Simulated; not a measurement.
**H_i (bond centre, by S) (+1) in a 72-atom cell of CdS (P6_3mc)**

One charge state (+1) of a hydrogen interstitial in CdS (P6_3mc), run in a cell of 72 host atoms with 1 H put in.

Calculated with an electronic-structure code; plane-wave PAW DFT, r2SCAN; relaxation and single points of a defect supercell at fixed charge in a uniform background.

**1. Starting point**

The cell holds 73 atoms: 36 Cd, 36 S and 1 H. Cell: a = 12.492 Å, b = 12.492 Å, c = 13.535 Å, α = 90.0°, β = 90.0°, γ = 120.0°. It derives from CdS (space group P6_3mc). Nearest the centre at fractional (0.500, 0.333, 0.469): H73 at 0.00 Å, Cd30 at 1.27 Å, S35 at 1.27 Å, S32 at 3.20 Å, Cd33 at 3.20 Å, S27 at 3.21 Å, S3 at 3.21 Å, Cd62 at 3.21 Å. The cell carries charge +1.

Screening for the image-charge correction: ε∞ = (6.29, 6.29, 6.38), ε0 = (9.82, 9.82, 10.49), computed on the host (DFPT, PBEsol, on the r2SCAN cell), and a cell off the functional's own equilibrium shifts the ionic part.

The cell's shortest repeat is 12.5 Å.

**2. Relaxing the atoms, r2SCAN**

Each atom starts 0.05 Å or so off its site in a random direction: a symmetric start keeps its symmetry, and would miss off-centre moves and Jahn–Teller distortions. Forces are taken at one point at (¼, ¼, ¼). The cell holds 1 electron fewer than the neutral one, with a uniform background that keeps it neutral on the whole.

Input file qp1.relax/input.yaml:

```yaml
crystal:
  lattice:
    - [12.49167632, -9.0e-08, 0.0]
    - [-6.24583809, 10.81810907, 0.0]
    - [0.0, 0.0, 13.53501317]
  atoms:
    - { symbol: Cd, position: [0.22222222, 0.11111111, 0.25005262] }
    - { symbol: Cd, position: [0.11111111, 0.22222222, 5.262e-05] }
    - { symbol: S, position: [0.22222222, 0.11111111, 0.43844738] }
    - { symbol: S, position: [0.11111111, 0.22222222, 0.18844738] }
    - { symbol: Cd, position: [0.22222222, 0.11111111, 0.75005262] }
    - { symbol: Cd, position: [0.11111111, 0.22222222, 0.50005262] }
    - { symbol: S, position: [0.22222222, 0.11111111, 0.93844738] }
    - { symbol: S, position: [0.11111111, 0.22222222, 0.68844738] }
    - { symbol: Cd, position: [0.22222222, 0.44444444, 0.25005262] }
    - { symbol: Cd, position: [0.11111111, 0.55555556, 5.262e-05] }
    - { symbol: S, position: [0.22222222, 0.44444444, 0.43844738] }
    - { symbol: S, position: [0.11111111, 0.55555556, 0.18844738] }
    - { symbol: Cd, position: [0.22222222, 0.44444444, 0.75005262] }
    - { symbol: Cd, position: [0.11111111, 0.55555556, 0.50005262] }
    - { symbol: S, position: [0.22222222, 0.44444444, 0.93844738] }
    - { symbol: S, position: [0.11111111, 0.55555556, 0.68844738] }
    - { symbol: Cd, position: [0.22222222, 0.77777778, 0.25005262] }
    - { symbol: Cd, position: [0.11111111, 0.88888889, 5.262e-05] }
    - { symbol: S, position: [0.22222222, 0.77777778, 0.43844738] }
    - { symbol: S, position: [0.11111111, 0.88888889, 0.18844738] }
    - { symbol: Cd, position: [0.22222222, 0.77777778, 0.75005262] }
    - { symbol: Cd, position: [0.11111111, 0.88888889, 0.50005262] }
    - { symbol: S, position: [0.22222222, 0.77777778, 0.93844738] }
    - { symbol: S, position: [0.11111111, 0.88888889, 0.68844738] }
    - { symbol: Cd, position: [0.55555556, 0.11111111, 0.25005262] }
    - { symbol: Cd, position: [0.44444444, 0.22222222, 5.262e-05] }
    - { symbol: S, position: [0.55555556, 0.11111111, 0.43844738] }
    - { symbol: S, position: [0.44444444, 0.22222222, 0.18844738] }
    - { symbol: Cd, position: [0.55555556, 0.11111111, 0.75005262] }
    - { symbol: Cd, position: [0.44444444, 0.22222222, 0.50005262] }
    - { symbol: S, position: [0.55555556, 0.11111111, 0.93844738] }
    - { symbol: S, position: [0.44444444, 0.22222222, 0.68844738] }
    - { symbol: Cd, position: [0.55555556, 0.44444444, 0.25005262] }
    - { symbol: Cd, position: [0.44444444, 0.55555556, 5.262e-05] }
    - { symbol: S, position: [0.55555556, 0.44444444, 0.43844738] }
    - { symbol: S, position: [0.44444444, 0.55555556, 0.18844738] }
    - { symbol: Cd, position: [0.55555556, 0.44444444, 0.75005262] }
    - { symbol: Cd, position: [0.44444444, 0.55555556, 0.50005262] }
    - { symbol: S, position: [0.55555556, 0.44444444, 0.93844738] }
    - { symbol: S, position: [0.44444444, 0.55555556, 0.68844738] }
    - { symbol: Cd, position: [0.55555556, 0.77777778, 0.25005262] }
    - { symbol: Cd, position: [0.44444444, 0.88888889, 5.262e-05] }
    - { symbol: S, position: [0.55555556, 0.77777778, 0.43844738] }
    - { symbol: S, position: [0.44444444, 0.88888889, 0.18844738] }
    - { symbol: Cd, position: [0.55555556, 0.77777778, 0.75005262] }
    - { symbol: Cd, position: [0.44444444, 0.88888889, 0.50005262] }
    - { symbol: S, position: [0.55555556, 0.77777778, 0.93844738] }
    - { symbol: S, position: [0.44444444, 0.88888889, 0.68844738] }
    - { symbol: Cd, position: [0.88888889, 0.11111111, 0.25005262] }
    - { symbol: Cd, position: [0.77777778, 0.22222222, 5.262e-05] }
    - { symbol: S, position: [0.88888889, 0.11111111, 0.43844738] }
    - { symbol: S, position: [0.77777778, 0.22222222, 0.18844738] }
    - { symbol: Cd, position: [0.88888889, 0.11111111, 0.75005262] }
    - { symbol: Cd, position: [0.77777778, 0.22222222, 0.50005262] }
    - { symbol: S, position: [0.88888889, 0.11111111, 0.93844738] }
    - { symbol: S, position: [0.77777778, 0.22222222, 0.68844738] }
    - { symbol: Cd, position: [0.88888889, 0.44444444, 0.25005262] }
    - { symbol: Cd, position: [0.77777778, 0.55555556, 5.262e-05] }
    - { symbol: S, position: [0.88888889, 0.44444444, 0.43844738] }
    - { symbol: S, position: [0.77777778, 0.55555556, 0.18844738] }
    - { symbol: Cd, position: [0.88888889, 0.44444444, 0.75005262] }
    - { symbol: Cd, position: [0.77777778, 0.55555556, 0.50005262] }
    - { symbol: S, position: [0.88888889, 0.44444444, 0.93844738] }
    - { symbol: S, position: [0.77777778, 0.55555556, 0.68844738] }
    - { symbol: Cd, position: [0.88888889, 0.77777778, 0.25005262] }
    - { symbol: Cd, position: [0.77777778, 0.88888889, 5.262e-05] }
    - { symbol: S, position: [0.88888889, 0.77777778, 0.43844738] }
    - { symbol: S, position: [0.77777778, 0.88888889, 0.18844738] }
    - { symbol: Cd, position: [0.88888889, 0.77777778, 0.75005262] }
    - { symbol: Cd, position: [0.77777778, 0.88888889, 0.50005262] }
    - { symbol: S, position: [0.88888889, 0.77777778, 0.93844738] }
    - { symbol: S, position: [0.77777778, 0.88888889, 0.68844738] }
    - { symbol: H, position: [0.5, 0.333333, 0.46925] }
  host:
    repeats: [3, 3, 2]
    atoms:
      - { symbol: Cd, position: [0.66666667, 0.33333333, 0.50010523] }
      - { symbol: Cd, position: [0.33333333, 0.66666667, 0.00010523] }
      - { symbol: S, position: [0.66666667, 0.33333333, 0.87689477] }
      - { symbol: S, position: [0.33333333, 0.66666667, 0.37689477] }
total_charge: 1
basis:
  ecutwfc: 500
  xc_grid: 2
hamiltonian:
  xc: r2scan
  pseudopotentials: { kind: paw, paw: { folder: soft_1 } }
kpoints:
  mp_grid: { grid: [1, 1, 1], shift: [0.25, 0.25, 0.25] }
scf:
  occupations: { method: fixed }
  max_iter: 80
output:
  forces: true
  charged_corrections:
    epsilon: [6.29, 6.29, 6.38]
    static_epsilon: [9.82, 9.82, 10.49]
    defect_position: [0.5, 0.333333, 0.46925]
relax:
  f_tol: 0.02
  max_steps: 80
  random_displacement: { amplitude: 0.05, seed: 3056 }
checkpoint:
  write: "../qp1.relax.run"
  compress: false
  write_wavefunctions: true
  write_every: 100000
```

Launch:

```sh
$ dft run input.yaml --threads 9 --pin off --max-ram 37683MiB --backend cuda --events-out ev --progress --plain --runs-dir out
```

Numbers of over 12 decimals in the logs are rounded to 6 here.

The program printed:

```text
[... repeated set-up lines and file paths are left out, and long positions are rounded to six places ...]
Engine: dft, x86_64-unknown-linux-gnu
Pseudopotentials: kind: paw
Pseudopotential: Cd, paw, valence charge 20, recommended cutoff 500 eV (meta_gga), soft_1/Cd.paw
Pseudopotential: S, paw, valence charge 6, recommended cutoff 500 eV (meta_gga), soft_1/S.paw
Pseudopotential: H, paw, valence charge 1, recommended cutoff 500 eV (meta_gga), soft_1/H.paw
Functional definition: r2SCAN
  parameter k0 = 0.174
  parameter k1 = 0.065
  parameter a1 = 4.9479
  exchange = r2scan_x(k0 = k0, k1 = k1, a1 = a1)
  correlation = r2scan_c
device memory: the entry about to start is reckoned to put 8.6 GiB on a device that reports 50.7 GiB free
GPU FFT provider: cuFFT
GPU libraries: cuBLAS 13.8.2, cuFFT 12.4.0, cuSOLVER 12.3.4
Crystal: 73 atoms, lattice volume = 1829.072 Å³
Basis set: ecut = 500 eV, 46549 PW (Γ), exchange–correlation on 192×192×200 points (8 copies of the dense FFT grid, shifted against one another)
Bands: 562, of which v1, the nominal top of the filled ones, is band 468 counted from 1 (467 counted from 0)
Symmetry: 1 space group operations
k-points: 1
Non-local potential: Cd, projectors of the file, l = 0: 3, l = 1: 2, l = 2: 2, l = 3: 1
Non-local potential: S, projectors of the file, l = 0: 2, l = 1: 2, l = 2: 1
Non-local potential: H, projectors of the file, l = 0: 2, l = 1: 1
PAW form: soft (Blöchl's): semilocal exchange-correlation on the pseudo side does not see the compensation charge
PAW frozen core: Cd, regenerated for the run's functional (the file was generated under x = pbe(κ = 0.804, μ = 0.219515), c = pbe(β = 0.066725))
PAW frozen core: S, regenerated for the run's functional (the file was generated under x = pbe(κ = 0.804, μ = 0.219515), c = pbe(β = 0.066725))
PAW one-centre angular grid: Cd, 590 points (default); XC on 160 Gauss nodes
PAW one-centre angular grid: S, 302 points (default); XC on 160 Gauss nodes
PAW one-centre angular grid: H, 302 points (default); XC on 160 Gauss nodes
Initial density: superposition of atomic densities (chi_scale 0.1, normalization cell, long waves kept (reshape's long-wave potential 0.03 eV rms))
Initial wavefunctions: pseudopotential atomic-orbital guess
GPU buffer pool allocated for 921600 grid points (all kernels)
GPU transforms: local potential and band sums: pruned to the plane-wave sphere, on 96×96×100
Functional: x = r2scan, c = r2scan; τ floored in thin density (d = 2e-4 eV/Å³)
iter 1 solved again at ethr=1.98e-3 eV; its pass at ethr=3.10e-3 eV (dr2=1.86e1 eV) is discarded
SCF iter   1: F=—  HF=-330344.318891 eV  |F-HF|=—  |Δ(HF+E_count)|=         —  Δρ=3.45e-2  dr2=1.86e1  dr2_τ=5.76e-1  ethr=1.98e-3  ⟨swp⟩=1.0  Hψ=2452  notcnv=0  defer=89
preconditioner: auto → Resta (q_TF=auto, 2.440 Å⁻¹)  ε∞=4.2  [insulator: Δε(μ)=2.890 eV  Ē_g=12.330 eV  n_scr=442 (ndim 8)  ℏωp=22.1 eV  f_vac=0.078  ε∞_Penn≈4.2]
SCF iter   2: F=—  HF=-330342.466124 eV  |F-HF|=—  |Δ(HF+E_count)|=    1.85e0  Δρ=1.63e-2  dr2=4.21e0  dr2_τ=3.79e-1  ethr=1.98e-3  ⟨swp⟩=3.0  Hψ=761  notcnv=0  defer=92
SCF iter   3: F=—  HF=-330343.149114 eV  |F-HF|=—  |Δ(HF+E_count)|=   6.83e-1  Δρ=5.47e-3  dr2=5.31e-1  dr2_τ=9.69e-3  ethr=4.49e-4  ⟨swp⟩=3.0  Hψ=668  notcnv=0  defer=92
SCF iter   4: F=—  HF=-330343.223540 eV  |F-HF|=—  |Δ(HF+E_count)|=   7.44e-2  Δρ=1.09e-3  dr2=2.31e-2  dr2_τ=1.08e-3  ethr=5.68e-5  ⟨swp⟩=3.0  Hψ=801  notcnv=0  defer=92
SCF iter   5: F=—  HF=-330343.222510 eV  |F-HF|=—  |Δ(HF+E_count)|=   1.03e-3  Δρ=3.05e-4  dr2=2.22e-3  dr2_τ=1.19e-4  ethr=2.47e-6  ⟨swp⟩=3.0  Hψ=800  notcnv=0  defer=92
SCF iter   6: F=—  HF=-330343.249160 eV  |F-HF|=—  |Δ(HF+E_count)|=   2.66e-2  Δρ=7.31e-5  dr2=1.26e-4  dr2_τ=7.23e-6  ethr=2.37e-7  ⟨swp⟩=2.0  Hψ=992  notcnv=0  defer=92
SCF iter   7: F=—  HF=-330343.249222 eV  |F-HF|=—  |Δ(HF+E_count)|=   6.24e-5  Δρ=3.53e-5  dr2=1.83e-5  dr2_τ=1.01e-6  ethr=1.35e-8  ⟨swp⟩=2.0  Hψ=940  notcnv=0  defer=92
SCF iter   8: F=-330343.249221 eV  HF=-330343.249221 eV  |F-HF|=5.53e-8  |Δ(HF+E_count)|=   9.47e-7  Δρ=1.06e-5  dr2=1.97e-6  dr2_τ=1.04e-7  ethr=1.07e-9  ⟨swp⟩=5.0  Hψ=1738  notcnv=0
SCF 1 converged in 8 iterations: F = -330343.249221 eV  dr2 = 1.97e-6
  greatest PAW one-centre occupation: 1.002 electrons in one spin orbital (limit 2), on the Cd atom at site 29 (counted from 0), in its partial waves of l = 0
relax step   1: F+E_penalty+E_count = -330343.24922132 eV  Δ(F+E_penalty+E_count) = +0.000e0 eV  max|allowed force component| = 1.234e1 eV/Å  Δτ_max = 0.0000 Å  (8 SCF iters, dr2 threshold 1.00e-5 eV, accepted)
[... the SCF cycles and remarks between the steps are left out from here to the last step ...]
relax step   2: F+E_penalty+E_count = -330346.42374587 eV  Δ(F+E_penalty+E_count) = -3.175e0 eV  max|allowed force component| = 4.799e0 eV/Å  Δτ_max = 0.1963 Å  (6 SCF iters, dr2 threshold 1.00e-4 eV, accepted)
relax step   3: F+E_penalty+E_count = -330347.16965013 eV  Δ(F+E_penalty+E_count) = -7.459e-1 eV  max|allowed force component| = 2.282e0 eV/Å  Δτ_max = 0.1752 Å  (6 SCF iters, dr2 threshold 1.00e-4 eV, accepted)
relax step   4: F+E_penalty+E_count = -330347.55979500 eV  Δ(F+E_penalty+E_count) = -3.901e-1 eV  max|allowed force component| = 7.544e-1 eV/Å  Δτ_max = 0.2000 Å  (5 SCF iters, dr2 threshold 1.00e-4 eV, accepted)
relax step   5: F+E_penalty+E_count = -330347.63474024 eV  Δ(F+E_penalty+E_count) = -7.495e-2 eV  max|allowed force component| = 3.498e-1 eV/Å  Δτ_max = 0.2000 Å  (6 SCF iters, dr2 threshold 6.22e-5 eV, accepted)
relax step   6: F+E_penalty+E_count = -330347.68517422 eV  Δ(F+E_penalty+E_count) = -5.043e-2 eV  max|allowed force component| = 1.005e-1 eV/Å  Δτ_max = 0.1237 Å  (6 SCF iters, dr2 threshold 1.34e-5 eV, accepted)
relax step   7: F+E_penalty+E_count = -330347.69161361 eV  Δ(F+E_penalty+E_count) = -6.439e-3 eV  max|allowed force component| = 4.968e-2 eV/Å  Δτ_max = 0.0607 Å  (7 SCF iters, dr2 threshold 8.32e-7 eV, accepted)
relax step   8: F+E_penalty+E_count = -330347.69297722 eV  Δ(F+E_penalty+E_count) = -1.364e-3 eV  max|allowed force component| = 2.737e-2 eV/Å  Δτ_max = 0.0444 Å  (7 SCF iters, accepted)
relax step   9: F+E_penalty+E_count = -330347.69361072 eV  Δ(F+E_penalty+E_count) = -6.335e-4 eV  max|allowed force component| = 1.293e-2 eV/Å  Δτ_max = 0.0186 Å  (7 SCF iters, accepted)
SCF iter   1: F=—  HF=-330347.662960 eV  |F-HF|=—  |Δ(HF+E_count)|=         —  Δρ=3.16e-4  dr2=8.26e-4  dr2_τ=9.02e-3  ethr=1.60e-6  ⟨swp⟩=5.0  Hψ=1638  notcnv=0  defer=92
SCF iter   2: F=—  HF=-330347.668522 eV  |F-HF|=—  |Δ(HF+E_count)|=   5.56e-3  Δρ=1.72e-4  dr2=2.20e-4  dr2_τ=1.62e-5  ethr=8.83e-8  ⟨swp⟩=3.0  Hψ=1095  notcnv=0  defer=92
SCF iter   3: F=—  HF=-330347.666886 eV  |F-HF|=—  |Δ(HF+E_count)|=   1.64e-3  Δρ=4.83e-5  dr2=2.12e-5  dr2_τ=2.58e-6  ethr=2.35e-8  ⟨swp⟩=3.0  Hψ=918  notcnv=0  defer=91
SCF iter   4: F=—  HF=-330347.693791 eV  |F-HF|=—  |Δ(HF+E_count)|=   2.69e-2  Δρ=7.37e-6  dr2=1.41e-6  dr2_τ=7.16e-8  ethr=2.27e-9  ⟨swp⟩=2.0  Hψ=797  notcnv=0  defer=88
SCF iter   5: F=—  HF=-330347.693792 eV  |F-HF|=—  |Δ(HF+E_count)|=   6.67e-7  Δρ=2.72e-6  dr2=1.99e-7  dr2_τ=6.84e-9  ethr=1.51e-10  ⟨swp⟩=3.0  Hψ=943  notcnv=0  defer=88
SCF iter   6: F=-330347.693792 eV  HF=-330347.693792 eV  |F-HF|=4.37e-9  |Δ(HF+E_count)|=   7.95e-8  Δρ=9.71e-7  dr2=1.95e-8  dr2_τ=8.40e-10  ethr=1.07e-11  ⟨swp⟩=5.0  Hψ=2043  notcnv=0
SCF 10 converged in 6 iterations: F = -330347.693792 eV  dr2 = 1.95e-8
relax step  10: F+E_penalty+E_count = -330347.69379189 eV  Δ(F+E_penalty+E_count) = -1.812e-4 eV  max|allowed force component| = 9.940e-3 eV/Å  Δτ_max = 0.0266 Å  (6 SCF iters, accepted)
NSCF: frozen V_eff on 1 k-points
the band table was solved once a step of the walk had ended and its energy, with any forces and stress, was formed, with the checks that follow a solve (2810 applications of the Hamiltonian). They found nothing against the state; [...]
iter 1 solved again at ethr=2.08e-12 eV; its pass at ethr=3.10e-3 eV (dr2=1.95e-8 eV) is discarded
SCF iter   1: F=—  HF=-330347.693792 eV  |F-HF|=—  |Δ(HF+E_count)|=         —  Δρ=9.72e-7  dr2=1.96e-8  dr2_τ=8.41e-10  ethr=2.08e-12  ⟨swp⟩=2.0  Hψ=2030  notcnv=0
SCF iter   2: F=-330347.693792 eV  HF=-330347.693792 eV  |F-HF|=1.86e-9  |Δ(HF+E_count)|=  3.49e-10  Δρ=4.19e-7  dr2=6.47e-9  dr2_τ=1.36e-10  ethr=2.08e-12  ⟨swp⟩=3.0  Hψ=1452  notcnv=0
SCF 11 converged in 2 iterations: F = -330347.693792 eV  dr2 = 6.47e-9
NSCF: frozen V_eff on 1 k-points
the band table was solved once a step of the walk had ended and its energy, with any forces and stress, was formed, with the checks that follow a solve (1988 applications of the Hamiltonian). They found nothing against the state; [...]
SCF converged after 2 iterations
Free energy (F): -330347.693792 eV
Harris-Foulkes:  -330347.693792 eV  (|F-HF|=1.86e-9)
Internal energy: -330347.693792 eV  (E = F + TS)
E sigma→0 (E₀):  -330347.693792 eV
Fermi energy:    6.122458 eV
--- Per-component energies (eV) ---
  E_band       = -19468.435177
  E_kinetic    = 19648.238524
  E_local      = -147386.058274  (includes V_loc(G=0)·N_el)
  E_nonlocal   = 5609.571674
  E_hartree    = 67097.171047
  E_xc         = -8367.141910
  E_vxc        = -10997.549700  (∫ρ·V_xc dr)
  E_paw        = -170600.952475  (= ΣΔE_a)
  E_vpaw       = -21223.708772  (= ΣTr[D̂ρ^β])
  E_aug_tail   = 0.000274  (compensation charges beyond the density's cutoff)
  E_vtau       = 686.726915  (kinetic-family band-sum trace: ∫τ·v_τ [+ j·A + Jᵃ·Aᵃ] dr)
  E_ewald      = -96324.239519
  E_core_change = -24.283133  (= ΣΔE_core)
  E_smearing   = -0.000000  (= −TS)
  E_closure    = -0.000000  (closes the sum)
  E_deformation_potential = 12.496106  (in the stress; not in F)
  Σ components = -330347.693792   (vs F -330347.693792, Δ=0.00e0)
--- Forces (eV/Å), atoms counted from 1 ---
  atom   1  Cd    -0.00257076    -0.00045187    -0.00032763
  atom   2  Cd     0.00108408     0.00017214    -0.00087832
  atom   3  S     -0.00196194    -0.00038089    -0.00226669
  [... 23 atoms left out ...]
  atom  27  S      0.00056653    -0.00092919    -0.00178094
  atom  28  S      0.00083565     0.00111991     0.00242129
  [... 1 atom left out ...]
  atom  30  Cd     0.00200698     0.00995462     0.00326704
  [... 1 atom left out ...]
  atom  32  S     -0.00023547     0.00068773     0.00094402
  atom  33  Cd    -0.00022873     0.00753366    -0.00188955
  [... 1 atom left out ...]
  atom  35  S     -0.00172148    -0.00884434    -0.00542401
  [... 2 atoms left out ...]
  atom  38  Cd     0.00139542    -0.00050733    -0.00026445
  [... 23 atoms left out ...]
  atom  62  Cd    -0.00024072    -0.00074957     0.00068744
  [... 10 atoms left out ...]
  atom  73  H      0.00019524     0.00177500     0.00301447
  max |Σ_I F_I| component: 5.14e-3 eV/Å
--- Charged-cell corrections in eV (Makov–Payne, q = +1.000 e, ε = [9.820, 9.820, 10.490]) ---
  F (periodic)     = -330347.693792  (uncorrected; the corrections below are reported, never added to it)
  E_corr1          = +0.166944  (monopole, q²α_M/2ε̄L, of the cell on which ε is isotropic)
  F Makov-Payne    = -330347.526848  (F + E_corr1; no measured alignment; for a localised charge, not one spread in a band: unchecked)
  no potential alignment in this run, which stands beside a crystal: run the host's input off dft write-host-input, and read the two finished runs by dft place-levels (neither reads a slab, a wire or a sheet, whose cell leaves a vacuum)
--- Band table (eV) ---
  k-point 0: bands = ["-98.3404", "-97.8634", "-97.8569", "-97.8190", [... 554 left out ...] "13.7848", "13.8040", "13.8337", "13.8497"]
--- Relaxed structure (10 steps of the walk, 10 accepted, 0 SCFs on fresh bases) ---
  F+E_penalty+E_count = -330347.69379189 eV   max|allowed force component| = 9.940e-3 eV/Å
  atoms:
    - { symbol: Cd, position: [0.223028, 0.111160, 0.246432] }
    - { symbol: Cd, position: [0.109804, 0.223434, 0.000923] }
    - { symbol: S, position: [0.217626, 0.110019, 0.436853] }
    [... 23 atoms left out ...]
    - { symbol: S, position: [0.557944, 0.110071, 0.437083] }
    - { symbol: S, position: [0.445570, 0.223880, 0.188728] }
    [... 1 atom left out ...]
    - { symbol: Cd, position: [0.409378, 0.153675, 0.521908] }
    [... 1 atom left out ...]
    - { symbol: S, position: [0.443694, 0.220246, 0.695702] }
    - { symbol: Cd, position: [0.558502, 0.448889, 0.233297] }
    [... 1 atom left out ...]
    - { symbol: S, position: [0.571475, 0.476923, 0.427937] }
    [... 2 atoms left out ...]
    - { symbol: Cd, position: [0.435532, 0.562883, 0.504244] }
    [... 23 atoms left out ...]
    - { symbol: Cd, position: [0.792499, 0.562166, 0.504502] }
    [... 10 atoms left out ...]
    - { symbol: H, position: [0.509666, 0.356368, 0.452011] }
```

The job ended after 25 s (1 × NVIDIA H100 80GB HBM3 with 9 threads of AMD EPYC 7R13 (Zen 3), shared host; peak memory 3 GiB; 43 s of CPU time).

Relaxation path:

```
step  energy less that of the first step (eV)  largest force component (eV/Å)
   1                                   0.0000                         12.3359
   2                                  -3.1745                          4.7990
   3                                  -3.9204                          2.2824
   4                                  -4.3106                          0.7544
   5                                  -4.3855                          0.3498
   6                                  -4.4360                          0.1005
   7                                  -4.4424                          0.0497
   8                                  -4.4438                          0.0274
   9                                  -4.4444                          0.0129
  10                                  -4.4446                          0.0099
```

The atoms that moved most (Å, from the sites as typed, ahead of the random displacement, the mean shift of all atoms taken out):

```
atom      dx      dy      dz  length
Cd30  -0.009  -0.748   0.300   0.806
 S35  -0.003   0.345  -0.139   0.372
 H73  -0.022   0.243  -0.230   0.335
Cd33   0.010   0.042  -0.223   0.227
Cd38  -0.156   0.073   0.060   0.183
Cd62   0.144   0.065   0.064   0.170
 S32   0.004  -0.028   0.102   0.106
Cd29   0.051  -0.028   0.073   0.093
```

The largest force component ends at 0.0099 eV/Å, within the tolerance of 0.02 eV/Å. The energy fell by 4.44 eV, counted from the randomly displaced start.

Neighbours of H73 at the end:

```
atom  distance (Å)
 S35         1.344
Cd30         2.388
Cd33         3.125
Cd38         3.225
Cd62         3.242
  S3         3.405
 S27         3.424
 S32         3.612
```

(Continued in part 2 of 2.)

[Logs are printed without paths, hosts, clocks, repeated set-up lines and the standing remarks that a program may print on its own settings, such as how far it seeks lower states.]

[Hosts, paths, dates, database ids (printed as entryN), source tags and the programs' standing remarks are cut or masked in the printed files.]

[A defect's name tells the site on which it was built; relaxed atoms can leave that site.]

[For some hosts the program warned that the k-mesh of the response run may be too coarse for force constants and the static dielectric constant; such warnings are not shown here.]
